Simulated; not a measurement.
**HfC: spin Hall conductivity from Wannier functions**

Wanted: a Wannier model of HfC with spin–orbit coupling and its spin Hall conductivity.

Method: PBE, plane waves, spinors with spin–orbit coupling; Wannier interpolation on the program's states.

The database entry behind the starting cell differs from later determinations by our own check (about 0.2 % long), so it need not match the best structure at ambient conditions.

**1. The starting structure**

The structure is cubic, space group Fm-3m (No. 225). The conventional cell has a = 4.650 Å, b = 4.650 Å, c = 4.650 Å, α = 90.00°, β = 90.00°, γ = 90.00°. Nearest to Hf lie 6 C at 2.33 Å. C has 6 Hf at 2.33 Å nearest. Farther neighbours are not listed.

The cell is taken from the Crystallography Open Database. 

**2. The state with spin–orbit coupling**

A spin Hall current needs spin–orbit coupling here, so the states are spinors from the start. The run fixes the density and the energy scale for the windows of the Wannier step. A path through the zone is solved too, as a test for the model.

Contents of input.yaml:

```yaml
crystal:
  lattice:
    - [0.0, 2.325, 2.325]
    - [2.325, 0.0, 2.325]
    - [2.325, 2.325, 0.0]
  atoms:
    - { symbol: Hf, position: [0.5, 0.5, 0.5] }
    - { symbol: C, position: [0.0, 0.0, 0.0] }
kpoints:
  mp_grid: { grid: [6, 6, 6] }
  band_path:
    path:
      - [0.0, 0.0, 0.0]
      - [0.5, 0.0, 0.5]
      - [0.625, 0.25, 0.625]
      - [0.375, 0.375, 0.75]
      - [0.0, 0.0, 0.0]
      - [0.5, 0.5, 0.5]
    npoints: 15
scf:
  occupations: { method: fermi_dirac, width: 0.05 }
  n_extra_bands: 20
  max_iter: 120
hamiltonian:
  xc: pbe
magnetization:
  noncollinear: true
  spin_orbit: true
output:
  write_bands: true
  eigenvalues: true
checkpoint:
  write: ck
```

Command:

```bash
$ dft run input.yaml --threads 4 --pin off --max-ram 9216MiB --backend cpu --events-out ev --progress --plain --runs-dir out
```

Numbers of over 12 decimals in the logs are rounded to 6 here.

Log:

```text
scf.n_extra_bands = 20 over 30 filled bands (N_el = 30.0): the run solves 50 bands
Engine: dft, x86_64-unknown-linux-gnu
Pseudopotentials: kind: paw_fr
Pseudopotential: Hf, paw_fr, valence charge 26, recommended cutoff 420 eV (normal), Hf.paw#standard-fr
Pseudopotential: C, paw_fr, valence charge 4, recommended cutoff 420 eV (normal), C.paw#standard-fr
Functional definition: PBE
  parameter kappa = 0.804
  parameter beta = 0.066725
  exchange = pbe_x(kappa = kappa, mu = beta*pi^2/3)
  correlation = pbe_c(beta = beta)
non-collinear run that drives no moment, with spin-orbit: no starting moment large enough to seed its density (crystal.atoms[].spin), no starting occupations that ask for one, no magnetisation constraint and no magnetic field, so the semilocal B_xc is pinned to zero
Crystal: 2 atoms, lattice volume = 25.136 Å³
Basis set: ecut = 420 eV, 531 PW (Γ)
Bands: 50, of which v1, the nominal top of the filled ones, is band 30 counted from 1 (29 counted from 0)
Symmetry: 48 space group operations + 48 with time reversal
Magnetic group: BNS 225.117 (UNI 1619), of the structure as read, at distance tolerance 2.9e-5 Å
k-points: 16 of 216
Projection manifold: j_resolved (fully-relativistic pseudo-atomic orbitals)
Non-local potential: Hf, projectors of the file, l = 0: 3, l = 1: 4, l = 2: 4, l = 3: 6
Non-local potential: C, projectors of the file, l = 0: 2, l = 1: 4, l = 2: 2
PAW form: soft (Blöchl's): semilocal exchange-correlation on the pseudo side does not see the compensation charge
PAW one-centre angular grid: Hf, 590 points (default); XC on 64 Gauss nodes
PAW one-centre angular grid: C, 110 points (default); XC on 64 Gauss nodes
Initial density: superposition of atomic densities (chi_scale 0.1, normalization cell, long waves kept (reshape's long-wave potential 0.00 eV rms))
Initial wavefunctions: pseudopotential atomic-orbital guess
Functional: x = pbe(κ = 0.804, μ = 0.219515), c = pbe(β = 0.066725)
SCF iter   1: F=—  HF=-15993.400870 eV  |F-HF|=—  |Δ(HF+E_count)|=         —  Δρ=9.11e-2  dr2=2.85e0  dr2_m=0.00e0 (ungated)  ethr=3.10e-3  |M|=0.00e0 ∫|m|=0.00e0 μB  |m|>n=0.0e0 m-floor=0.0e0 τ_xc=0.0e0  β_m=0.30  ⟨swp⟩=5.8  Hψ=1790  notcnv=0  defer=70
preconditioner: auto → Kerker (q_TF=auto, 2.810 Å⁻¹)  [metal: Δε(μ)=0.132 eV  Ē_g=23.259 eV  σ=0.050 eV  W_gap=0.46  n_scr=14 (ndim 8)  ℏωp=39.2 eV  f_vac=0.000  D(μ)=0.53/eV (n_scr^D=0)]
spin=Noncollinear: Kerker preconditioning applied to the charge; magnetization (m_x, m_y, m_z) channels mix plain (no charge-response kernel on spin).
SCF iter   2: F=—  HF=-15992.992872 eV  |F-HF|=—  |Δ(HF+E_count)|=   4.08e-1  Δρ=5.61e-2  dr2=1.04e0  dr2_m=0.00e0 (ungated)  ethr=3.10e-3  |M|=0.00e0 ∫|m|=0.00e0 μB  |m|>n=0.0e0 m-floor=0.0e0 τ_xc=0.0e0  β_m=0.52  ⟨swp⟩=2.2  Hψ=527  notcnv=0  defer=204
SCF iter   3: F=—  HF=-15992.768342 eV  |F-HF|=—  |Δ(HF+E_count)|=   2.25e-1  Δρ=1.56e-2  dr2=3.60e-2  dr2_m=0.00e0 (ungated)  ethr=3.10e-3  |M|=0.00e0 ∫|m|=0.00e0 μB  |m|>n=0.0e0 m-floor=0.0e0 τ_xc=0.0e0  β_m=0.55  ⟨swp⟩=2.0  Hψ=501  notcnv=0  defer=202
SCF iter   4: F=—  HF=-15992.766931 eV  |F-HF|=—  |Δ(HF+E_count)|=   1.41e-3  Δρ=8.41e-3  dr2=8.55e-3  dr2_m=0.00e0 (ungated)  ethr=1.20e-4  |M|=0.00e0 ∫|m|=0.00e0 μB  |m|>n=0.0e0 m-floor=0.0e0 τ_xc=0.0e0  β_m=0.66  ⟨swp⟩=2.2  Hψ=724  notcnv=0  defer=194
SCF iter   5: F=—  HF=-15992.768616 eV  |F-HF|=—  |Δ(HF+E_count)|=   1.69e-3  Δρ=1.78e-3  dr2=3.73e-4  dr2_m=0.00e0 (ungated)  ethr=2.85e-5  |M|=0.00e0 ∫|m|=0.00e0 μB  |m|>n=0.0e0 m-floor=0.0e0 τ_xc=0.0e0  β_m=0.83  ⟨swp⟩=2.1  Hψ=620  notcnv=0  defer=194
SCF iter   6: F=—  HF=-15992.768468 eV  |F-HF|=—  |Δ(HF+E_count)|=   1.48e-4  Δρ=3.58e-4  dr2=3.26e-5  dr2_m=0.00e0 (ungated)  ethr=1.24e-6  |M|=0.00e0 ∫|m|=0.00e0 μB  |m|>n=0.0e0 m-floor=0.0e0 τ_xc=0.0e0  β_m=0.89  ⟨swp⟩=2.1  Hψ=455  notcnv=0  defer=194
SCF iter   7: F=—  HF=-15992.768471 eV  |F-HF|=—  |Δ(HF+E_count)|=   2.49e-6  Δρ=1.40e-4  dr2=4.91e-6  dr2_m=0.00e0 (ungated)  ethr=1.09e-7  |M|=0.00e0 ∫|m|=0.00e0 μB  |m|>n=0.0e0 m-floor=0.0e0 τ_xc=0.0e0  β_m=0.95  ⟨swp⟩=2.4  Hψ=597  notcnv=0  defer=194
SCF iter   8: F=—  HF=-15992.768470 eV  |F-HF|=—  |Δ(HF+E_count)|=   5.78e-7  Δρ=2.69e-5  dr2=1.52e-7  dr2_m=0.00e0 (ungated)  ethr=1.64e-8  |M|=0.00e0 ∫|m|=0.00e0 μB  |m|>n=0.0e0 m-floor=0.0e0 τ_xc=0.0e0  β_m=0.97  ⟨swp⟩=2.1  Hψ=542  notcnv=0  defer=194
SCF iter   9: F=-15992.768470 eV  HF=-15992.768470 eV  |F-HF|=8.25e-9  |Δ(HF+E_count)|=   6.73e-8  Δρ=6.24e-6  dr2=9.13e-9  dr2_m=0.00e0 (ungated)  ethr=3.33e-10  |M|=0.00e0 ∫|m|=0.00e0 μB  |m|>n=0.0e0 m-floor=0.0e0 τ_xc=0.0e0  ⟨swp⟩=11.2  Hψ=1922  notcnv=0
SCF 1 converged in 9 iterations: F = -15992.768470 eV  dr2 = 9.13e-9
  greatest PAW one-centre occupation: 0.998 electrons in one spin orbital (limit 2), on the Hf atom at site 0 (counted from 0), in its partial waves of l = 0
NSCF: frozen V_eff on 76 k-points
SCF converged after 9 iterations
Magnetization: |M| = 0.0000 μB,  M = (+0.0000, +0.0000, +0.0000) μB
Absolute magnetization: 0.0000 μB (∫|m|)
  site 0: m = (+0.0000, +0.0000, +0.0000) μB, |m| = 0.0000 μB  (R = 0.96 Å)
  site 1: m = (+0.0000, +0.0000, +0.0000) μB, |m| = 0.0000 μB  (R = 0.96 Å)
Free energy (F): -15992.768470 eV
Harris-Foulkes:  -15992.768470 eV  (|F-HF|=8.25e-9)
Internal energy: -15992.765002 eV  (E = F + TS)
E sigma→0 (E₀):  -15992.766736 eV
Entropy (-TS):   -0.003469 eV (-1.734 meV/atom)
Fermi energy:    20.046902 eV
--- Per-component energies (eV) ---
  E_band       = 111.566738
  E_kinetic    = 511.625165
  E_local      = -4986.148915  (includes V_loc(G=0)·N_el)
  E_nonlocal   = -1218.427606
  E_hartree    = 2357.310423
  E_xc         = -348.602128
  E_vxc        = -326.892169  (∫ρ·V_xc dr)
  E_paw        = -7045.081475  (= ΣΔE_a)
  E_vpaw       = 1416.794925  (= ΣTr[D̂ρ^β])
  E_aug_tail   = 0.000006  (compensation charges beyond the density's cutoff)
  E_ewald      = -5263.440471
  E_smearing   = -0.003469  (= −TS)
  E_closure    = -0.000000  (closes the sum)
  Σ components = -15992.768470   (vs F -15992.768470, Δ=0.00e0)
--- Band table (eV; the first three rows and the last of 16) ---
  k-point 0: bands = [... 26 lower, 21.2393, 21.2393, 21.2393, 21.2393, 21.3857, 21.3857, 21.3857, 21.3857, ... 16 higher]
  k-point 1: bands = [... 26 lower, 19.2838, 19.2838, 19.3342, 19.3342, 22.3218, 22.3218, 22.3540, 22.3540, ... 16 higher]
  k-point 2: bands = [... 26 lower, 17.6500, 17.6500, 17.7274, 17.7274, 23.7493, 23.7493, 24.1139, 24.1139, ... 16 higher]
  k-point 15: bands = [... 26 lower, 17.7330, 17.7330, 17.8262, 17.8262, 22.1475, 22.1475, 25.3527, 25.3527, ... 16 higher]
```

Wall time 4.9 s (4 threads of Intel Xeon Platinum 8488C (Sapphire Rapids), shared host); peak memory 0.51 GiB.

The column dr2 measures how far the density is from self-consistency, as an energy; F and HF (Harris–Foulkes) agree once it is small.

This step gave:

```yaml
fermi_energy: 20.05 eV
```

The electronic bands at the labelled points (eV, zero at the Fermi level; # counts the bands kept):

```csv
point,#1,#2,#3,#4,#5,#6,#7,#8
Γ,1.01,1.01,1.19,1.19,1.19,1.19,1.34,1.34
0.47 of the way,-3.34,-3.34,-0.45,-0.45,-0.31,-0.31,-0.16,-0.16
X,-2.64,-2.64,-1.71,-1.71,-0.13,-0.13,0.21,0.21
0.47 of the way,-2.73,-2.73,-2.10,-2.10,-0.49,-0.49,0.39,0.39
U,-3.50,-3.50,-2.66,-2.66,-1.53,-1.53,1.67,1.67
0.47 of the way,-3.83,-3.83,-2.71,-2.71,-2.18,-2.18,3.57,3.57
K,-3.50,-3.50,-2.66,-2.66,-1.53,-1.53,1.67,1.67
0.53 of the way,-3.35,-3.35,-2.08,-2.08,-1.72,-1.72,2.67,2.67
Γ,1.01,1.01,1.19,1.19,1.19,1.19,1.34,1.34
0.47 of the way,-2.64,-2.64,-1.53,-1.53,-1.46,-1.46,2.81,2.81
L,-6.07,-6.07,-2.97,-2.97,-2.89,-2.89,5.32,5.32
```

The run, held to time reversal, converged; its Fermi energy lies at 20.05 eV on this program's zero.

**3. Outcome**

| Quantity | Value |
| --- | --- |
| Hall conductivities | none obtained |

**Reading.** No Hall value is taken from this chain: it ended before the sums over the zone.

[Logs and program files are shortened in this print: banners, set-up blocks, solver, clock and traceback lines can be left out without a mark of their own.]

[Logs are printed without paths, hosts, clocks, repeated set-up lines and the standing remarks that a program may print on its own settings, such as how far it seeks lower states.]

[Hosts, paths, dates, database ids (printed as entryN), source tags and the programs' standing remarks are cut or masked in the printed files.]

[Where a cell is said to come from a database of computed structures, the database is the Materials Project.]

[Lattice constants of own cells that a recipe calls measured were typed without a cited source.]
